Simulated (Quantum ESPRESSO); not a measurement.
# ZnS (F-43m): converging a phonon run, part 3 of 4

Wanted: convergence of the phonon frequencies of ZnS (F-43m).

Quantum ESPRESSO 7.5; DFT LDA, scalar-relativistic, plane waves, PseudoDojo norm-conserving pseudopotentials.

So far. Step 6 (Modes with the sum rule): The rule moves no optical mode by more than 0.1 cm⁻¹. Step 7 (The LO-TO splitting (1 0 0)): The field moves one mode, from 291 to 347 cm⁻¹; the others stay. The relaxed cell has a = 5.298 Å (conventional setting).

The database entry behind the starting cell differs from later determinations by our own check (about 0.1 % short), so it need not match the best structure at ambient conditions.

## Step 11: Linear response at Γ, k mesh 6×6×6

It starts from a fresh copy of the ground state of step 10.

Input file ph.in:

```
phonons
 &inputph
    prefix='x',
    outdir='./tmp',
    fildyn='s.dyn',
    tr2_ph=1.0d-18,
    epsil=.true.,
 /
0.000000000000 0.000000000000 0.000000000000
```

Launch:

```sh
$ OMP_NUM_THREADS=1 mpirun -n 8 ph.x -nk 8 -in ph.in > ph.out
```

What it wrote:

```text
[banners, grids, parts of the stress and lines that vanish by symmetry left out]
[banner, memory and clock lines left out]
Program PHONON v.7.5

[...]
Exchange-correlation= PW
                           (   1   4   0   0   0   0   0)
[...]
kinetic-energy cut-off    =      92.0000  Ry
     charge density cut-off    =     368.0000  Ry
     convergence threshold     =      1.0E-18
[...]
Exchange-correlation= PW
                           (   1   4   0   0   0   0   0)
[...]
q = (   0.0000000   0.0000000   0.0000000 )
     25 Sym.Ops. (with q -> -q+G )
     G cutoff =  934.1797  (  29939 G-vectors)     FFT grid: ( 45, 45, 45)
     number of k points=    16
[...]
Mode symmetry, T_d (-43m)  point group:
[...]
Dielectric constant
[...]
End of electric fields calculation
          Dielectric constant in cartesian axis
          (       6.746434366       0.000000000      -0.000000000 )
[...]
Ey  (        0.00000        1.91389        0.00000 )
      Ez  (       -0.00000       -0.00000        1.91389 )
           atom    2  S     Mean Z*:       -2.02141
      Ex  (       -2.02141        0.00000       -0.00000 )
      Ey  (        0.00000       -2.02141       -0.00000 )
      Ez  (        0.00000       -0.00000       -2.02141 )
          Effective charges Sum: Mean:       -0.10752
[...]
Effective charges (d Force / dE) in cartesian axis with asr applied:
           atom    1  Zn    Mean Z*:        1.96765
[...]
atom    2  S     Mean Z*:       -1.96765
[...]
q = (    0.000000000   0.000000000   0.000000000 )
[...]
freq (    1) =      -0.042443 [THz] =      -1.415746 [cm-1]
     freq (    2) =      -0.042443 [THz] =      -1.415746 [cm-1]
     freq (    3) =      -0.042443 [THz] =      -1.415746 [cm-1]
     freq (    4) =       8.729960 [THz] =     291.200132 [cm-1]
     freq (    5) =       8.729960 [THz] =     291.200132 [cm-1]
     freq (    6) =       8.729960 [THz] =     291.200132 [cm-1]
[...]
Mode symmetry, T_d (-43m)  point group:
     freq (   1-   3) =         -1.4  [cm-1]   --> T_2  G_15 P_4   I+R
     freq (   4-   6) =        291.2  [cm-1]   --> T_2  G_15 P_4   I+R
```

Elapsed: 65 s, on 8 MPI ranks of Arm Neoverse V2, shared host; 8.7 min of CPU time.

## Step 12: Zone-centre response, k mesh 8×8×8

It starts from a fresh copy of the ground state of step 4.

ph.in is that of step 11.

What it wrote:

```text
[banners, grids, parts of the stress and lines that vanish by symmetry left out]
[banner, memory and clock lines left out]
Program PHONON v.7.5

[...]
Exchange-correlation= PW
                           (   1   4   0   0   0   0   0)
[...]
kinetic-energy cut-off    =      92.0000  Ry
     charge density cut-off    =     368.0000  Ry
     convergence threshold     =      1.0E-18
[...]
Exchange-correlation= PW
                           (   1   4   0   0   0   0   0)
[...]
q = (   0.0000000   0.0000000   0.0000000 )
     25 Sym.Ops. (with q -> -q+G )
     G cutoff =  934.1797  (  29939 G-vectors)     FFT grid: ( 45, 45, 45)
     number of k points=    29
[...]
Mode symmetry, T_d (-43m)  point group:
[...]
Dielectric constant
[...]
End of electric fields calculation
          Dielectric constant in cartesian axis
          (       6.348392085      -0.000000000      -0.000000000 )
[...]
Ey  (        0.00000        1.90971        0.00000 )
      Ez  (        0.00000        0.00000        1.90971 )
           atom    2  S     Mean Z*:       -1.92898
      Ex  (       -1.92898        0.00000        0.00000 )
      Ey  (        0.00000       -1.92898       -0.00000 )
      Ez  (       -0.00000       -0.00000       -1.92898 )
          Effective charges Sum: Mean:       -0.01927
[...]
Effective charges (d Force / dE) in cartesian axis with asr applied:
           atom    1  Zn    Mean Z*:        1.91935
[...]
atom    2  S     Mean Z*:       -1.91935
[...]
q = (    0.000000000   0.000000000   0.000000000 )
[...]
freq (    1) =       0.088596 [THz] =       2.955241 [cm-1]
     freq (    2) =       0.088596 [THz] =       2.955241 [cm-1]
     freq (    3) =       0.088596 [THz] =       2.955241 [cm-1]
     freq (    4) =       8.729692 [THz] =     291.191171 [cm-1]
     freq (    5) =       8.729692 [THz] =     291.191171 [cm-1]
     freq (    6) =       8.729692 [THz] =     291.191171 [cm-1]
[...]
Mode symmetry, T_d (-43m)  point group:
     freq (   1-   3) =          3.0  [cm-1]   --> T_2  G_15 P_4   I+R
     freq (   4-   6) =        291.2  [cm-1]   --> T_2  G_15 P_4   I+R
```

It took 2.1 min on 8 MPI ranks; 17 min of CPU time.

The highest optical mode without the LO-TO term lies at 291.2 cm⁻¹, -0.0 from the run before.

## Step 13: Ground state, k mesh 10×10×10

Input file scf.in:

```
 &control
    calculation='scf',
    prefix='x',
    outdir='./tmp',
    pseudo_dir='./pseudo',
    tprnfor=.true.,
    tstress=.true.,
 /
 &system
    ibrav=2,
    celldm(1)=10.01085497,
    nat=2,
    ntyp=2,
    ecutwfc=92.0,
    occupations='fixed',
    nbnd=15,
 /
 &electrons
    conv_thr=1.0d-12,
    mixing_beta=0.7,
    electron_maxstep=100,
 /
ATOMIC_SPECIES
 Zn     65.3800  Zn.upf
 S      32.0600  S.upf
ATOMIC_POSITIONS crystal
 Zn     0.250000000   0.250000000   0.250000000
 S      0.000000000   0.000000000   0.000000000
K_POINTS automatic
 10 10 10 0 0 0
```

Launch:

```sh
$ OMP_NUM_THREADS=1 mpirun -n 8 pw.x -nk 8 -in scf.in > scf.out
```

What it wrote:

```text
[banners, grids, parts of the stress and lines that vanish by symmetry left out]
[banner, memory and clock lines left out]
Program PWSCF v.7.5

[...]
kinetic-energy cutoff     =      92.0000  Ry
     charge density cutoff     =     368.0000  Ry
     scf convergence threshold =      1.0E-12
[...]
Exchange-correlation= SLA  PW   NOGX NOGC
                           (   1   4   0   0   0   0   0)
[...]
24 Sym. Ops. (no inversion) found
[...]
number of k points=    47
[...]
End of self-consistent calculation
[...]
highest occupied, lowest unoccupied level (ev):     7.9275   10.0506
!    total energy              =    -440.08071919 Ry
[...]
convergence has been achieved in  10 iterations
[...]
atom    1 type  1   force =     0.00000000    0.00000000    0.00000000
     atom    2 type  2   force =     0.00000000    0.00000000    0.00000000
     Total force =     0.000000     Total SCF correction =     0.000000
[...]
total   stress  (Ry/bohr**3)                   (kbar)     P=       -0.03
[...]
XML data file, charge density, pseudopotentials, collected wavefunctions
```

It took 6.5 s on 8 MPI ranks.

## Step 14: Linear response at Γ, k mesh 10×10×10

It starts from a fresh copy of the ground state of step 13.

ph.in is that of step 12.

Launch:

```sh
$ OMP_NUM_THREADS=1 mpirun -n 8 ph.x -nk 8 -in ph.in > ph.out
```

What it wrote:

```text
[banners, grids, parts of the stress and lines that vanish by symmetry left out]
[banner, memory and clock lines left out]
Program PHONON v.7.5

[...]
Exchange-correlation= PW
                           (   1   4   0   0   0   0   0)
[...]
kinetic-energy cut-off    =      92.0000  Ry
     charge density cut-off    =     368.0000  Ry
     convergence threshold     =      1.0E-18
[...]
Exchange-correlation= PW
                           (   1   4   0   0   0   0   0)
[...]
q = (   0.0000000   0.0000000   0.0000000 )
     25 Sym.Ops. (with q -> -q+G )
     G cutoff =  934.1797  (  29939 G-vectors)     FFT grid: ( 45, 45, 45)
     number of k points=    47
[...]
Mode symmetry, T_d (-43m)  point group:
[...]
Dielectric constant
[...]
End of electric fields calculation
          Dielectric constant in cartesian axis
          (       6.253094963      -0.000000000      -0.000000000 )
[...]
Ey  (       -0.00000        1.90832       -0.00000 )
      Ez  (        0.00000        0.00000        1.90832 )
           atom    2  S     Mean Z*:       -1.91238
      Ex  (       -1.91238       -0.00000       -0.00000 )
      Ey  (       -0.00000       -1.91238        0.00000 )
      Ez  (       -0.00000        0.00000       -1.91238 )
          Effective charges Sum: Mean:       -0.00406
[...]
Effective charges (d Force / dE) in cartesian axis with asr applied:
           atom    1  Zn    Mean Z*:        1.91035
[...]
atom    2  S     Mean Z*:       -1.91035
[...]
q = (    0.000000000   0.000000000   0.000000000 )
[...]
freq (    1) =      -0.076175 [THz] =      -2.540917 [cm-1]
     freq (    2) =      -0.076175 [THz] =      -2.540917 [cm-1]
     freq (    3) =      -0.076175 [THz] =      -2.540917 [cm-1]
     freq (    4) =       8.729359 [THz] =     291.180063 [cm-1]
     freq (    5) =       8.729359 [THz] =     291.180063 [cm-1]
     freq (    6) =       8.729359 [THz] =     291.180063 [cm-1]
[...]
Mode symmetry, T_d (-43m)  point group:
     freq (   1-   3) =         -2.5  [cm-1]   --> T_2  G_15 P_4   I+R
     freq (   4-   6) =        291.2  [cm-1]   --> T_2  G_15 P_4   I+R
```

Wall time 3.2 min (8 MPI ranks).

The highest optical mode without the LO-TO term lies at 291.2 cm⁻¹, -0.0 from the run before.

## Step 15: Self-consistent run for the response, k mesh 12×12×12

scf.in: that of step 13 with these lines changed.

```diff
@@ -29,2 +29,2 @@
 K_POINTS automatic
- 10 10 10 0 0 0
+ 12 12 12 0 0 0
```

Launch:

```sh
$ OMP_NUM_THREADS=1 mpirun -n 8 pw.x -nk 8 -in scf.in > scf.out
```

What it wrote:

```text
[banners, grids, parts of the stress and lines that vanish by symmetry left out]
[banner, memory and clock lines left out]
Program PWSCF v.7.5

[...]
kinetic-energy cutoff     =      92.0000  Ry
     charge density cutoff     =     368.0000  Ry
     scf convergence threshold =      1.0E-12
[...]
Exchange-correlation= SLA  PW   NOGX NOGC
                           (   1   4   0   0   0   0   0)
[...]
24 Sym. Ops. (no inversion) found
[...]
number of k points=    72
[...]
End of self-consistent calculation
[...]
highest occupied, lowest unoccupied level (ev):     7.9275   10.0506
!    total energy              =    -440.08072244 Ry
[...]
convergence has been achieved in  10 iterations
[...]
atom    1 type  1   force =     0.00000000   -0.00000000    0.00000000
     atom    2 type  2   force =    -0.00000000    0.00000000   -0.00000000
     Total force =     0.000000     Total SCF correction =     0.000000
[...]
total   stress  (Ry/bohr**3)                   (kbar)     P=       -0.03
[...]
XML data file, charge density, pseudopotentials, collected wavefunctions
```

Wall time 9.3 s (8 MPI ranks).

## Step 16: Linear response at Γ, k mesh 12×12×12

It starts from a fresh copy of the ground state of step 15.

ph.in is that of step 14.

Launch:

```sh
$ OMP_NUM_THREADS=1 mpirun -n 8 ph.x -nk 8 -in ph.in > ph.out
```

What it wrote:

```text
[banners, grids, parts of the stress and lines that vanish by symmetry left out]
[banner, memory and clock lines left out]
Program PHONON v.7.5

[...]
Exchange-correlation= PW
                           (   1   4   0   0   0   0   0)
[...]
kinetic-energy cut-off    =      92.0000  Ry
     charge density cut-off    =     368.0000  Ry
     convergence threshold     =      1.0E-18
[...]
Exchange-correlation= PW
                           (   1   4   0   0   0   0   0)
[...]
q = (   0.0000000   0.0000000   0.0000000 )
     25 Sym.Ops. (with q -> -q+G )
     G cutoff =  934.1797  (  29939 G-vectors)     FFT grid: ( 45, 45, 45)
     number of k points=    72
[...]
Mode symmetry, T_d (-43m)  point group:
[...]
Dielectric constant
[...]
End of electric fields calculation
          Dielectric constant in cartesian axis
          (       6.227334796       0.000000000      -0.000000000 )
[...]
Ey  (        0.00000        1.90789       -0.00000 )
      Ez  (        0.00000       -0.00000        1.90789 )
           atom    2  S     Mean Z*:       -1.90896
      Ex  (       -1.90896        0.00000        0.00000 )
      Ey  (        0.00000       -1.90896        0.00000 )
      Ez  (        0.00000        0.00000       -1.90896 )
          Effective charges Sum: Mean:       -0.00107
[...]
Effective charges (d Force / dE) in cartesian axis with asr applied:
           atom    1  Zn    Mean Z*:        1.90842
[...]
atom    2  S     Mean Z*:       -1.90842
[...]
q = (    0.000000000   0.000000000   0.000000000 )
[...]
freq (    1) =      -0.089522 [THz] =      -2.986131 [cm-1]
     freq (    2) =      -0.089522 [THz] =      -2.986131 [cm-1]
     freq (    3) =      -0.089522 [THz] =      -2.986131 [cm-1]
     freq (    4) =       8.729328 [THz] =     291.179055 [cm-1]
     freq (    5) =       8.729328 [THz] =     291.179055 [cm-1]
     freq (    6) =       8.729328 [THz] =     291.179055 [cm-1]
[...]
Mode symmetry, T_d (-43m)  point group:
     freq (   1-   3) =         -3.0  [cm-1]   --> T_2  G_15 P_4   I+R
     freq (   4-   6) =        291.2  [cm-1]   --> T_2  G_15 P_4   I+R
```

The job ended after 4.8 min (8 MPI ranks; 38 min of CPU time).

The highest optical mode without the LO-TO term lies at 291.2 cm⁻¹, +0.0 from the run before.

## Step 17: Self-consistent run for the response, k mesh 14×14×14

scf.in: that of step 15 with these lines changed.

```diff
@@ -29,2 +29,2 @@
 K_POINTS automatic
- 12 12 12 0 0 0
+ 14 14 14 0 0 0
```

Launch:

```sh
$ OMP_NUM_THREADS=1 mpirun -n 8 pw.x -nk 8 -in scf.in > scf.out
```

What it wrote:

```text
[banners, grids, parts of the stress and lines that vanish by symmetry left out]
[banner, memory and clock lines left out]
Program PWSCF v.7.5

[...]
kinetic-energy cutoff     =      92.0000  Ry
     charge density cutoff     =     368.0000  Ry
     scf convergence threshold =      1.0E-12
[...]
Exchange-correlation= SLA  PW   NOGX NOGC
                           (   1   4   0   0   0   0   0)
[...]
24 Sym. Ops. (no inversion) found
[...]
number of k points=   104
[...]
End of self-consistent calculation
[...]
highest occupied, lowest unoccupied level (ev):     7.9274   10.0506
!    total energy              =    -440.08072292 Ry
[...]
convergence has been achieved in  10 iterations
[...]
atom    1 type  1   force =     0.00000000    0.00000000    0.00000000
     atom    2 type  2   force =     0.00000000    0.00000000    0.00000000
     Total force =     0.000000     Total SCF correction =     0.000000
[...]
total   stress  (Ry/bohr**3)                   (kbar)     P=       -0.03
[...]
XML data file, charge density, pseudopotentials, collected wavefunctions
```

Elapsed: 13 s, on 8 MPI ranks.

## Step 18: Zone-centre response, k mesh 14×14×14

It starts from a fresh copy of the ground state of step 17.

ph.in is that of step 16.

Launch:

```sh
$ OMP_NUM_THREADS=1 mpirun -n 8 ph.x -nk 8 -in ph.in > ph.out
```

What it wrote:

```text
[banners, grids, parts of the stress and lines that vanish by symmetry left out]
[banner, memory and clock lines left out]
Program PHONON v.7.5

[...]
Exchange-correlation= PW
                           (   1   4   0   0   0   0   0)
[...]
kinetic-energy cut-off    =      92.0000  Ry
     charge density cut-off    =     368.0000  Ry
     convergence threshold     =      1.0E-18
[...]
Exchange-correlation= PW
                           (   1   4   0   0   0   0   0)
[...]
q = (   0.0000000   0.0000000   0.0000000 )
     25 Sym.Ops. (with q -> -q+G )
     G cutoff =  934.1797  (  29939 G-vectors)     FFT grid: ( 45, 45, 45)
     number of k points=   104
[...]
Mode symmetry, T_d (-43m)  point group:
[...]
Dielectric constant
[...]
End of electric fields calculation
          Dielectric constant in cartesian axis
          (       6.219447741       0.000000000      -0.000000000 )
[...]
Ey  (        0.00000        1.90775        0.00000 )
      Ez  (       -0.00000        0.00000        1.90775 )
           atom    2  S     Mean Z*:       -1.90813
      Ex  (       -1.90813        0.00000        0.00000 )
      Ey  (        0.00000       -1.90813        0.00000 )
      Ez  (        0.00000        0.00000       -1.90813 )
          Effective charges Sum: Mean:       -0.00038
[...]
Effective charges (d Force / dE) in cartesian axis with asr applied:
           atom    1  Zn    Mean Z*:        1.90794
[...]
atom    2  S     Mean Z*:       -1.90794
[...]
q = (    0.000000000   0.000000000   0.000000000 )
[...]
freq (    1) =      -0.079506 [THz] =      -2.652045 [cm-1]
     freq (    2) =      -0.079506 [THz] =      -2.652045 [cm-1]
     freq (    3) =      -0.079506 [THz] =      -2.652045 [cm-1]
     freq (    4) =       8.729380 [THz] =     291.180771 [cm-1]
     freq (    5) =       8.729380 [THz] =     291.180771 [cm-1]
     freq (    6) =       8.729380 [THz] =     291.180771 [cm-1]
[...]
Mode symmetry, T_d (-43m)  point group:
     freq (   1-   3) =         -2.7  [cm-1]   --> T_2  G_15 P_4   I+R
     freq (   4-   6) =        291.2  [cm-1]   --> T_2  G_15 P_4   I+R
```

The job ended after 6.8 min (8 MPI ranks).

The highest optical mode without the LO-TO term lies at 291.2 cm⁻¹, +0.0 from the run before.

(Continued in part 4 of 4.)

[Host names and launcher messages were left out of these logs when they were recorded.]

[Logs are printed without paths, hosts, clocks, repeated set-up lines and the standing remarks that a program may print on its own settings, such as how far it seeks lower states.]

[Hosts, paths, dates, database ids (printed as entryN), source tags and the programs' standing remarks are cut or masked in the printed files.]
